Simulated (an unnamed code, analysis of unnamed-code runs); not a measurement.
# H centre (neutral interstitial F) in CaF2: hyperfine coupling against experiment

How near does this set-up come to the measured hyperfine coupling? Subject: H centre (neutral interstitial F) in CaF2. Set-up: LDA, 96-site cell, LDA lattice, 420 eV, k: the single point 1/4 1/4 1/4 then 2x2x2 shifted 0.5 0.5 0.5. The model is a cell of 96 host atoms with 1 F put in. The isotropic coupling follows from the spin density at the nucleus, the nuclear g-factor and the total spin. A local or semilocal functional is the cheapest first rung.

Measured beforehand: 19F on the interstitial side, contact part, printed as 230 G: 644.6 MHz, by EPR (spin resonance) (quoted in “Geometry and charge distribution of H centres in the fluorite structure”, 1981, S Parker, K S Song, C R A Catlow and A M Stoneham, quoting earlier work (1974)). 19F on the lattice side, contact part, printed as 221 G: 619.4 MHz, by EPR (spin resonance) (quoted in “Geometry and charge distribution of H centres in the fluorite structure”, 1981, S Parker, K S Song, C R A Catlow and A M Stoneham, quoting earlier work (1974)).

Program: the unnamed code. Level of theory: plane-wave PAW DFT, LDA; relaxation of all atoms of a defect supercell. Results are calculated unless marked as measured.

**1. The structure**

The cell holds 97 atoms: 32 Ca and 65 F. Cell: a = 10.652 Å, b = 10.652 Å, c = 10.652 Å, α = 90.0°, β = 90.0°, γ = 90.0°. It derives from CaF2 (space group Fm-3m). Nearest the centre at fractional (0.333, 0.333, 0.333): F97 at 0.78 Å, F12 at 1.13 Å, Ca27 at 2.17 Å, Ca16 at 2.17 Å, Ca50 at 2.17 Å, F6 at 2.30 Å, F7 at 2.30 Å, F8 at 2.30 Å.

The host's primitive cell comes from a first run (plane-wave PAW DFT, LDA; relaxation of the host's cell and atoms): vectors of 3.766, 3.766 and 3.766 Å. That is 12.59 Å³ an atom, 7.3 % under the diffraction cell's volume. The supercell is built on it.

**2. Relaxation, charge 0**

Every later number rests on the structure around the defect, so the atoms are relaxed at the host's lattice first.

The input, relax/input.yaml:

```yaml
relax:
  f_tol: 0.02
  max_steps: 80
  escape_saddle: false
crystal:
  lattice:
    - [10.6523158, 0.0, 0.0]
    - [0.0, 10.6523158, 0.0]
    - [0.0, 0.0, 10.6523158]
  atoms:
    - { symbol: Ca, position: [0.0, 0.0, 0.0] }
    - { symbol: Ca, position: [0.0, 0.25, 0.25] }
    - { symbol: Ca, position: [0.25, 0.0, 0.25] }
    - { symbol: Ca, position: [0.25, 0.25, 0.0] }
    - { symbol: F, position: [0.125, 0.125, 0.125] }
    - { symbol: F, position: [0.125, 0.375, 0.375] }
    - { symbol: F, position: [0.375, 0.125, 0.375] }
    - { symbol: F, position: [0.375, 0.375, 0.125] }
    - { symbol: F, position: [0.125, 0.125, 0.375] }
    - { symbol: F, position: [0.125, 0.375, 0.125] }
    - { symbol: F, position: [0.375, 0.125, 0.125] }
    - { symbol: F, position: [0.3939724, 0.3939724, 0.3939724] }
[... 3 atom lines left out ...]
    - { symbol: Ca, position: [0.25, 0.25, 0.5] }
    - { symbol: F, position: [0.125, 0.125, 0.625] }
[... 2 atom lines left out ...]
    - { symbol: F, position: [0.375, 0.375, 0.625] }
[... 1 atom line left out ...]
    - { symbol: F, position: [0.125, 0.375, 0.625] }
    - { symbol: F, position: [0.375, 0.125, 0.625] }
    - { symbol: F, position: [0.375, 0.375, 0.875] }
[... 2 atom lines left out ...]
    - { symbol: Ca, position: [0.25, 0.5, 0.25] }
[... 1 atom line left out ...]
    - { symbol: F, position: [0.125, 0.625, 0.125] }
[... 1 atom line left out ...]
    - { symbol: F, position: [0.375, 0.625, 0.375] }
[... 1 atom line left out ...]
    - { symbol: F, position: [0.125, 0.625, 0.375] }
[... 1 atom line left out ...]
    - { symbol: F, position: [0.375, 0.625, 0.125] }
    - { symbol: F, position: [0.375, 0.875, 0.375] }
    - { symbol: Ca, position: [0.0, 0.5, 0.5] }
[... 1 atom line left out ...]
    - { symbol: Ca, position: [0.25, 0.5, 0.75] }
    - { symbol: Ca, position: [0.25, 0.75, 0.5] }
    - { symbol: F, position: [0.125, 0.625, 0.625] }
[... 5 atom lines left out ...]
    - { symbol: F, position: [0.375, 0.625, 0.625] }
[... 2 atom lines left out ...]
    - { symbol: Ca, position: [0.5, 0.25, 0.25] }
[... 2 atom lines left out ...]
    - { symbol: F, position: [0.625, 0.125, 0.125] }
    - { symbol: F, position: [0.625, 0.375, 0.375] }
[... 2 atom lines left out ...]
    - { symbol: F, position: [0.625, 0.125, 0.375] }
    - { symbol: F, position: [0.625, 0.375, 0.125] }
[... 1 atom line left out ...]
    - { symbol: F, position: [0.875, 0.375, 0.375] }
    - { symbol: Ca, position: [0.5, 0.0, 0.5] }
    - { symbol: Ca, position: [0.5, 0.25, 0.75] }
[... 1 atom line left out ...]
    - { symbol: Ca, position: [0.75, 0.25, 0.5] }
[... 5 atom lines left out ...]
    - { symbol: F, position: [0.625, 0.375, 0.625] }
[... 2 atom lines left out ...]
    - { symbol: Ca, position: [0.5, 0.5, 0.0] }
    - { symbol: Ca, position: [0.5, 0.75, 0.25] }
    - { symbol: Ca, position: [0.75, 0.5, 0.25] }
[... 1 atom line left out ...]
    - { symbol: F, position: [0.625, 0.625, 0.125] }
[... 3 atom lines left out ...]
    - { symbol: F, position: [0.625, 0.625, 0.375] }
[... 3 atom lines left out ...]
    - { symbol: Ca, position: [0.5, 0.5, 0.5] }
[... 11 atom lines left out ...]
    - { symbol: F, position: [0.290438, 0.290438, 0.290438] }
basis:
  ecutwfc: 420
  xc_grid: 2
hamiltonian:
  xc: lda
kpoints:
  mp_grid: { grid: [1, 1, 1], shift: [0.25, 0.25, 0.25] }
magnetization:
  spin_polarized: true
  initial_magnetization: 1
  spin_locking: { lock_magnetization: hard }
scf:
  occupations: { method: fermi_dirac, width: 0.01 }
  max_iter: 120
output:
  forces: true
checkpoint:
  write: "../relax.run"
  compress: false
  write_wavefunctions: true
  write_every: 100000
```

Started as:

```sh
$ dft run input.yaml --threads 2 --pin off --max-ram 4710MiB --backend cpu --events-out ev --progress --plain --runs-dir out
```

Numbers of over 12 decimals in the logs are rounded to 6 here.

The log of the run:

```text
[... repeated set-up lines and file paths are left out, and long positions are rounded to six places ...]
Engine: dft, aarch64-unknown-linux-gnu
Pseudopotentials: kind: paw
Pseudopotential: Ca, paw, valence charge 10, recommended cutoff 420 eV (normal), Ca.paw
Pseudopotential: F, paw, valence charge 7, recommended cutoff 420 eV (normal), F.paw
Functional definition: SPW92
  exchange = slater_x
  correlation = pw_c
Crystal: 97 atoms, lattice volume = 1208.738 Å³
Basis set: ecut = 420 eV, 23583 PW (Γ), exchange–correlation on 144×144×144 points (8 copies of the dense FFT grid, shifted against one another)
Bands: 485, of which v1, the nominal top of the filled ones, is band 388 counted from 1 (387 counted from 0)
Symmetry: 6 space group operations
Space group: R3m (ITA 160), of the structure as read, at distance tolerance 1.1e-4 Å
Magnetic group: BNS 160.65 (UNI 1295), of the structure as read, at distance tolerance 1.1e-4 Å
k-points: 1
Non-local potential: Ca, projectors of the file, l = 0: 3, l = 1: 2, l = 2: 2
Non-local potential: F, projectors of the file, l = 0: 2, l = 1: 2, l = 2: 1
PAW form: soft (Blöchl's): semilocal exchange-correlation on the pseudo side does not see the compensation charge
PAW frozen core: Ca, regenerated for the run's functional, and the local potential with it (the file was generated under x = pbe(κ = 0.804, μ = 0.219515), c = pbe(β = 0.066725))
PAW frozen core: F, regenerated for the run's functional, and the local potential with it (the file was generated under x = pbe(κ = 0.804, μ = 0.219515), c = pbe(β = 0.066725))
PAW one-centre angular grid: Ca, 110 points (default); XC on 64 Gauss nodes
PAW one-centre angular grid: F, 110 points (default); XC on 64 Gauss nodes
Initial density: superposition of atomic densities (chi_scale 0.1, normalization cell, long waves kept (reshape's long-wave potential 0.35 eV rms))
Starting moments: Σ|m| = 1 μB on 97 of 97 sites
Initial wavefunctions: pseudopotential atomic-orbital guess
Functional: x = slater, c = lda
SCF iter   1: F=—  HF=-108633.551240 eV  |F-HF|=—  |Δ(HF+E_count)|=         —  Δρ=9.19e-2 (↑8.89e-2 ↓9.19e-2)  dr2=3.85e2  dr2_m=8.57e-1  M=1.000 μB ∫|m|=1.084 μB  β_m=0.30  ethr=3.10e-3  ⟨swp⟩=9.0  Hψ=5088  notcnv=0  defer=15
preconditioner: auto → Resta (q_TF=auto, 2.533 Å⁻¹)  ε∞=4.3  [insulator: Δε(μ)=0.675 eV  Ē_g=15.610 eV  σ=0.010 eV  W_gap=1.00  n_scr=340 (ndim 8)  ℏωp=28.5 eV  f_vac=0.000  D(μ)=0.00/eV (n_scr^D=0)  ε∞_Penn≈4.3]
spin=Collinear: Resta preconditioning applied to the charge; magnetization (m = ρ↑ − ρ↓) channel mixes plain (no charge-response kernel on spin).
SCF iter   2: F=—  HF=-108546.800193 eV  |F-HF|=—  |Δ(HF+E_count)|=    8.68e1  Δρ=3.11e-2 (↑2.91e-2 ↓3.11e-2)  dr2=6.09e1  dr2_m=7.04e-1  M=1.000 μB ∫|m|=1.081 μB  β_m=0.37  ethr=3.10e-3  ⟨swp⟩=4.0  Hψ=2206  notcnv=0  defer=179
SCF iter   3: F=—  HF=-108528.940762 eV  |F-HF|=—  |Δ(HF+E_count)|=    1.79e1  Δρ=1.60e-2 (↑1.44e-2 ↓1.60e-2)  dr2=1.69e1  dr2_m=2.51e-1  M=1.000 μB ∫|m|=1.077 μB  β_m=0.60  ethr=3.10e-3  ⟨swp⟩=4.5  Hψ=1942  notcnv=0  defer=177
SCF iter   4: F=—  HF=-108522.682203 eV  |F-HF|=—  |Δ(HF+E_count)|=    6.26e0  Δρ=1.78e-2 (↑7.23e-3 ↓1.78e-2)  dr2=5.06e0  dr2_m=4.79e-1  M=1.000 μB ∫|m|=1.079 μB  β_m=0.53  ethr=2.18e-3  ⟨swp⟩=4.5  Hψ=1917  notcnv=0  defer=186
SCF iter   5: F=—  HF=-108521.876334 eV  |F-HF|=—  |Δ(HF+E_count)|=   8.06e-1  Δρ=1.25e-2 (↑3.54e-3 ↓1.25e-2)  dr2=1.50e0  dr2_m=3.88e-1  M=1.000 μB ∫|m|=1.058 μB  β_m=0.71  ethr=6.53e-4  ⟨swp⟩=3.5  Hψ=1844  notcnv=0  defer=186
SCF iter   6: F=—  HF=-108522.155233 eV  |F-HF|=—  |Δ(HF+E_count)|=   2.79e-1  Δρ=1.07e-2 (↑3.85e-3 ↓1.07e-2)  dr2=1.46e0  dr2_m=1.91e-1  M=1.000 μB ∫|m|=1.103 μB  β_m=0.56  ethr=1.94e-4  ⟨swp⟩=4.5  Hψ=1847  notcnv=0  defer=186
SCF iter   7: F=—  HF=-108521.894445 eV  |F-HF|=—  |Δ(HF+E_count)|=   2.61e-1  Δρ=7.37e-3 (↑8.33e-4 ↓7.37e-3)  dr2=3.99e-1  dr2_m=1.39e-1  M=1.000 μB ∫|m|=1.099 μB  β_m=0.65  ethr=1.88e-4  ⟨swp⟩=2.5  Hψ=1837  notcnv=0  defer=186
SCF iter   8: F=—  HF=-108521.855651 eV  |F-HF|=—  |Δ(HF+E_count)|=   3.88e-2  Δρ=4.73e-3 (↑4.13e-4 ↓4.73e-3)  dr2=1.67e-1  dr2_m=5.99e-2  M=1.000 μB ∫|m|=1.094 μB  β_m=0.82  ethr=5.14e-5  ⟨swp⟩=5.0  Hψ=1358  notcnv=0  defer=186
SCF iter   9: F=—  HF=-108521.832578 eV  |F-HF|=—  |Δ(HF+E_count)|=   2.31e-2  Δρ=5.65e-4 (↑4.59e-4 ↓5.65e-4)  dr2=7.44e-3  dr2_m=2.75e-4  M=1.000 μB ∫|m|=1.078 μB  β_m=0.69  ethr=2.16e-5  ⟨swp⟩=5.0  Hψ=1855  notcnv=0  defer=186
SCF iter  10: F=—  HF=-108521.833096 eV  |F-HF|=—  |Δ(HF+E_count)|=   5.18e-4  Δρ=4.48e-4 (↑1.26e-4 ↓4.48e-4)  dr2=1.31e-3  dr2_m=5.43e-4  M=1.000 μB ∫|m|=1.076 μB  β_m=0.84  ethr=9.60e-7  ⟨swp⟩=3.0  Hψ=1501  notcnv=0  defer=186
SCF iter  11: F=—  HF=-108521.833257 eV  |F-HF|=—  |Δ(HF+E_count)|=   1.61e-4  Δρ=5.01e-4 (↑5.55e-5 ↓5.01e-4)  dr2=1.94e-3  dr2_m=6.80e-4  M=1.000 μB ∫|m|=1.079 μB  β_m=0.70  ethr=1.69e-7  ⟨swp⟩=2.0  Hψ=1588  notcnv=0  defer=186
SCF iter  12: F=—  HF=-108521.833104 eV  |F-HF|=—  |Δ(HF+E_count)|=   1.53e-4  Δρ=8.90e-5 (↑1.72e-5 ↓8.90e-5)  dr2=8.32e-5  dr2_m=2.22e-5  M=1.000 μB ∫|m|=1.077 μB  β_m=0.66  ethr=1.69e-7  ⟨swp⟩=2.0  Hψ=1430  notcnv=0  defer=186
SCF iter  13: F=—  HF=-108521.833103 eV  |F-HF|=—  |Δ(HF+E_count)|=   8.36e-7  Δρ=9.49e-5 (↑7.67e-6 ↓9.49e-5)  dr2=5.69e-5  dr2_m=2.51e-5  M=1.000 μB ∫|m|=1.076 μB  β_m=0.73  ethr=1.07e-8  ⟨swp⟩=2.0  Hψ=1495  notcnv=0  defer=186
SCF iter  14: F=—  HF=-108521.833101 eV  |F-HF|=—  |Δ(HF+E_count)|=   2.17e-6  Δρ=2.39e-5 (↑4.46e-6 ↓2.39e-5)  dr2=3.53e-6  dr2_m=1.59e-6  M=1.000 μB ∫|m|=1.077 μB  β_m=0.76  ethr=1.29e-9  ⟨swp⟩=1.5  Hψ=2309  notcnv=0
SCF iter  15: F=-108521.833101 eV  HF=-108521.833101 eV  |F-HF|=2.98e-7  |Δ(HF+E_count)|=   2.09e-8  Δρ=5.00e-6 (↑3.13e-6 ↓5.00e-6)  dr2=5.02e-7  dr2_m=3.92e-8  M=1.000 μB ∫|m|=1.077 μB  ethr=4.56e-10  ⟨swp⟩=3.0  Hψ=2080  notcnv=0
SCF 1 converged in 15 iterations: F = -108521.833101 eV  dr2 = 5.02e-7
  greatest PAW one-centre occupation: 0.996 electrons in one spin orbital (limit 2), on the Ca atom at site 84 (counted from 0), in its partial waves of l = 0
relax step   1: F+E_penalty+E_count = -108521.83310089 eV  Δ(F+E_penalty+E_count) = +0.000e0 eV  max|allowed force component| = 1.692e0 eV/Å  Δτ_max = 0.0000 Å  (15 SCF iters, dr2 threshold 1.00e-5 eV, accepted)
[... the SCF cycles and remarks between the steps are left out from here to the last step ...]
relax step   2: F+E_penalty+E_count = -108522.46118558 eV  Δ(F+E_penalty+E_count) = -6.281e-1 eV  max|allowed force component| = 8.921e-1 eV/Å  Δτ_max = 0.1405 Å  (7 SCF iters, dr2 threshold 1.00e-4 eV, accepted)
[...]
relax step   5: F+E_penalty+E_count = -108522.83152164 eV  Δ(F+E_penalty+E_count) = -2.792e-2 eV  max|allowed force component| = 4.712e-2 eV/Å  Δτ_max = 0.0970 Å  (10 SCF iters, dr2 threshold 1.33e-6 eV, accepted)
relax step   6: F+E_penalty+E_count = -108522.82174705 eV  Δ(F+E_penalty+E_count) = +9.775e-3 eV  max|allowed force component| = 1.012e-1 eV/Å  Δτ_max = 0.0922 Å  (11 SCF iters, rejected (line search))
relax step   7: F+E_penalty+E_count = -108522.84046928 eV  Δ(F+E_penalty+E_count) = -8.948e-3 eV  max|allowed force component| = 1.918e-2 eV/Å  Δτ_max = 0.0448 Å  (10 SCF iters, accepted)
relax step   8: F+E_penalty+E_count = -108522.84145543 eV  Δ(F+E_penalty+E_count) = -9.861e-4 eV  max|allowed force component| = 2.124e-2 eV/Å  Δτ_max = 0.0228 Å  (9 SCF iters, accepted)
relax step   9: F+E_penalty+E_count = -108522.84102546 eV  Δ(F+E_penalty+E_count) = +4.300e-4 eV  max|allowed force component| = 5.656e-2 eV/Å  Δτ_max = 0.0715 Å  (11 SCF iters, rejected (line search))
relax step  10: F+E_penalty+E_count = -108522.84313648 eV  Δ(F+E_penalty+E_count) = -1.681e-3 eV  max|allowed force component| = 9.286e-3 eV/Å  Δτ_max = 0.0349 Å  (9 SCF iters, accepted)
SCF iter   1: F=—  HF=-108522.845212 eV  |F-HF|=—  |Δ(HF+E_count)|=         —  Δρ=2.77e-3 (↑4.86e-4 ↓2.77e-3)  dr2=6.61e-2  dr2_m=2.18e-2  M=1.000 μB ∫|m|=1.086 μB  β_m=0.30  ethr=6.30e-5  ⟨swp⟩=5.0  Hψ=2312  notcnv=0  defer=182
SCF iter   2: F=—  HF=-108522.840099 eV  |F-HF|=—  |Δ(HF+E_count)|=   5.11e-3  Δρ=1.42e-3 (↑5.18e-4 ↓1.42e-3)  dr2=6.94e-3  dr2_m=5.75e-3  M=1.000 μB ∫|m|=1.085 μB  β_m=0.34  ethr=8.53e-6  ⟨swp⟩=2.0  Hψ=1834  notcnv=0  defer=186
SCF iter   3: F=—  HF=-108522.840497 eV  |F-HF|=—  |Δ(HF+E_count)|=   3.98e-4  Δρ=9.45e-4 (↑2.59e-4 ↓9.45e-4)  dr2=3.45e-3  dr2_m=2.76e-3  M=1.000 μB ∫|m|=1.085 μB  β_m=0.54  ethr=8.95e-7  ⟨swp⟩=2.0  Hψ=1448  notcnv=0  defer=186
SCF iter   4: F=—  HF=-108522.841001 eV  |F-HF|=—  |Δ(HF+E_count)|=   5.05e-4  Δρ=1.52e-4 (↑5.37e-5 ↓1.52e-4)  dr2=2.43e-4  dr2_m=5.15e-5  M=1.000 μB ∫|m|=1.085 μB  β_m=0.51  ethr=4.45e-7  ⟨swp⟩=2.0  Hψ=1496  notcnv=0  defer=186
SCF iter   5: F=—  HF=-108522.840996 eV  |F-HF|=—  |Δ(HF+E_count)|=   5.55e-6  Δρ=9.00e-5 (↑2.57e-5 ↓9.00e-5)  dr2=6.38e-5  dr2_m=2.26e-5  M=1.000 μB ∫|m|=1.085 μB  β_m=0.56  ethr=3.13e-8  ⟨swp⟩=2.0  Hψ=1496  notcnv=0  defer=186
SCF iter   6: F=—  HF=-108522.843537 eV  |F-HF|=—  |Δ(HF+E_count)|=   2.54e-3  Δρ=2.55e-5 (↑8.44e-6 ↓2.55e-5)  dr2=4.69e-6  dr2_m=2.19e-6  M=1.000 μB ∫|m|=1.085 μB  β_m=0.65  ethr=8.24e-9  ⟨swp⟩=2.0  Hψ=1495  notcnv=0  defer=186
SCF iter   7: F=—  HF=-108522.843537 eV  |F-HF|=—  |Δ(HF+E_count)|=   3.29e-8  Δρ=7.37e-6 (↑4.19e-6 ↓7.37e-6)  dr2=8.42e-7  dr2_m=1.31e-7  M=1.000 μB ∫|m|=1.085 μB  β_m=0.60  ethr=6.06e-10  ⟨swp⟩=2.0  Hψ=1495  notcnv=0  defer=186
iter 8 did not close the SCF: its close was put off for a magnetic moment that had not settled (scf_convergence_deferred on its scf_iter line)
SCF iter   8: F=-108522.843537 eV  HF=-108522.843537 eV  |F-HF|=2.10e-8  |Δ(HF+E_count)|=   1.17e-7  Δρ=1.90e-6 (↑1.22e-6 ↓1.90e-6)  dr2=6.13e-8  dr2_m=9.67e-9  M=1.000 μB ∫|m|=1.085 μB  β_m=0.67  ethr=1.29e-11  ⟨swp⟩=2.0  Hψ=2622  notcnv=0
SCF iter   9: F=-108522.843537 eV  HF=-108522.843537 eV  |F-HF|=1.40e-8  |Δ(HF+E_count)|=   4.79e-9  Δρ=9.81e-7 (↑6.90e-7 ↓9.81e-7)  dr2=2.09e-8  dr2_m=9.86e-10  M=1.000 μB ∫|m|=1.085 μB  ethr=7.91e-12  ⟨swp⟩=1.0  Hψ=2473  notcnv=0
SCF 11 converged in 9 iterations: F = -108522.843537 eV  dr2 = 2.09e-8
relax step  11: F+E_penalty+E_count = -108522.84353697 eV  Δ(F+E_penalty+E_count) = -4.005e-4 eV  max|allowed force component| = 7.241e-3 eV/Å  Δτ_max = 0.0336 Å  (9 SCF iters, accepted)
NSCF: frozen V_eff on 1 k-points
the band table was solved once a step of the walk had ended and its energy, with any forces and stress, was formed, with the checks that follow a solve (3704 applications of the Hamiltonian). They found nothing against the state; [...]
SCF converged after 9 iterations
Stability checked in part: among states of this total moment the steps that led to this state did not find it unstable. No probe was made; neither looks for a lower state of another moment (fixed_total_moment; see scf.lower_state_search)
Magnetization: 1.0000 μB (388.0000 up, 387.0000 down)
Absolute magnetization: 1.0863 μB (∫|ρ↑−ρ↓|, with the PAW one-centre terms)
Spin contamination: 0.0015 ħ² per cell (⟨S²⟩ above its minimum at these occupations)
Per-site moments (μB) at R_I (Å): [(0.00105256, 0.940127), (-0.000754924, 0.941870), (-0.000754924, 0.941870), [... 94 left out ...]
Free energy (F): -108522.843537 eV
Harris-Foulkes:  -108522.843537 eV  (|F-HF|=1.40e-8)
Internal energy: -108522.843534 eV  (E = F + TS)
E sigma→0 (E₀):  -108522.843536 eV
Entropy (-TS):   -0.000003 eV (-0.000 meV/atom)
Fermi energy:    3.933939 (↑ 7.598855, ↓ 3.933939) eV
--- Per-component energies (eV) ---
  E_band       = -5546.809655
  E_kinetic    = 22342.935801
  E_local      = -55610.057510  (includes V_loc(G=0)·N_el)
  E_nonlocal   = 7067.051384
  E_hartree    = 19615.259074
  E_xc         = -9469.512116
  E_vxc        = -12098.932085  (∫ρ·V_xc dr)
  E_paw        = -38318.955660  (= ΣΔE_a)
  E_vpaw       = -6478.457477  (= ΣTr[D̂ρ^β])
  E_aug_tail   = 0.132601  (compensation charges beyond the density's cutoff)
  E_ewald      = -54166.119774
  E_core_change = 16.422666  (= ΣΔE_core)
  E_smearing   = -0.000003  (= −TS)
  E_closure    = -0.000000  (closes the sum)
  Σ components = -108522.843537   (vs F -108522.843537, Δ=0.00e0)
--- Forces (eV/Å), atoms counted from 1 ---
  atom   1  Ca    -0.00275882    -0.00275882    -0.00275882
  atom   2  Ca     0.00493290     0.00532192     0.00532192
  [... 3 atoms left out ...]
  atom   6  F      0.00724122    -0.00675493    -0.00675493
  atom   7  F     -0.00675493     0.00724122    -0.00675493
  atom   8  F     -0.00675493    -0.00675493     0.00724122
  [... 1 atom left out ...]
  atom  10  F     -0.00050291    -0.00029009    -0.00050291
  [... 1 atom left out ...]
  atom  12  F     -0.00234074    -0.00234074    -0.00234074
  [... 3 atoms left out ...]
  atom  16  Ca    -0.00103605    -0.00103605    -0.00325538
  [... 10 atoms left out ...]
  atom  27  Ca    -0.00103605    -0.00325538    -0.00103605
  [... 22 atoms left out ...]
  atom  50  Ca    -0.00325538    -0.00103605    -0.00103605
  [... 34 atoms left out ...]
  atom  85  Ca     0.00063657     0.00063657     0.00063657
  [... 11 atoms left out ...]
  atom  97  F      0.00266305     0.00266305     0.00266305
  max |Σ_I F_I| component: 2.41e-5 eV/Å
--- Band table (eV) ---
  k-point 0 ↑: bands = ["-31.5058", "-31.4895", "-31.4840", "-31.4840", [... 477 left out ...] "14.2130", "14.2130", "14.2242", "14.2935"]
  k-point 0 ↓: bands = ["-31.5063", "-31.4888", "-31.4849", "-31.4849", [... 477 left out ...] "14.2155", "14.2155", "14.2296", "14.2942"]
--- Relaxed structure (11 steps of the walk, 9 accepted, 0 SCFs on fresh bases) ---
  F+E_penalty+E_count = -108522.84353697 eV   max|allowed force component| = 7.241e-3 eV/Å
  atoms:
    - { symbol: Ca, position: [-0.000150, -0.000150, -0.000150] }
    - { symbol: Ca, position: [0.002901, 0.254494, 0.254494] }
    [... 3 atoms left out ...]
    - { symbol: F, position: [0.118138, 0.382294, 0.382294] }
    - { symbol: F, position: [0.382294, 0.118138, 0.382294] }
    - { symbol: F, position: [0.382294, 0.382294, 0.118138] }
    [... 1 atom left out ...]
    - { symbol: F, position: [0.118994, 0.382889, 0.118994] }
    [... 1 atom left out ...]
    - { symbol: F, position: [0.371378, 0.371378, 0.371378] }
    [... 3 atoms left out ...]
    - { symbol: Ca, position: [0.246693, 0.246693, 0.498264] }
    [... 10 atoms left out ...]
    - { symbol: Ca, position: [0.246693, 0.498264, 0.246693] }
    [... 22 atoms left out ...]
    - { symbol: Ca, position: [0.498264, 0.246693, 0.246693] }
    [... 34 atoms left out ...]
    - { symbol: Ca, position: [0.501489, 0.501489, 0.501489] }
    [... 11 atoms left out ...]
    - { symbol: F, position: [0.250778, 0.250778, 0.250778] }
```

Elapsed: 28 min, on 2 threads of Arm Neoverse V2, shared host; peak memory 3.5 GiB.

(Part 1 of 2 ends here.)

[Logs are printed without paths, hosts, clocks, repeated set-up lines and the standing remarks that a program may print on its own settings, such as how far it seeks lower states.]

[Hosts, paths, dates, database ids (printed as entryN), source tags and the programs' standing remarks are cut or masked in the printed files.]

[For some hosts the program warned that the k-mesh of the response run may be too coarse for force constants and the static dielectric constant; such warnings are not shown here.]
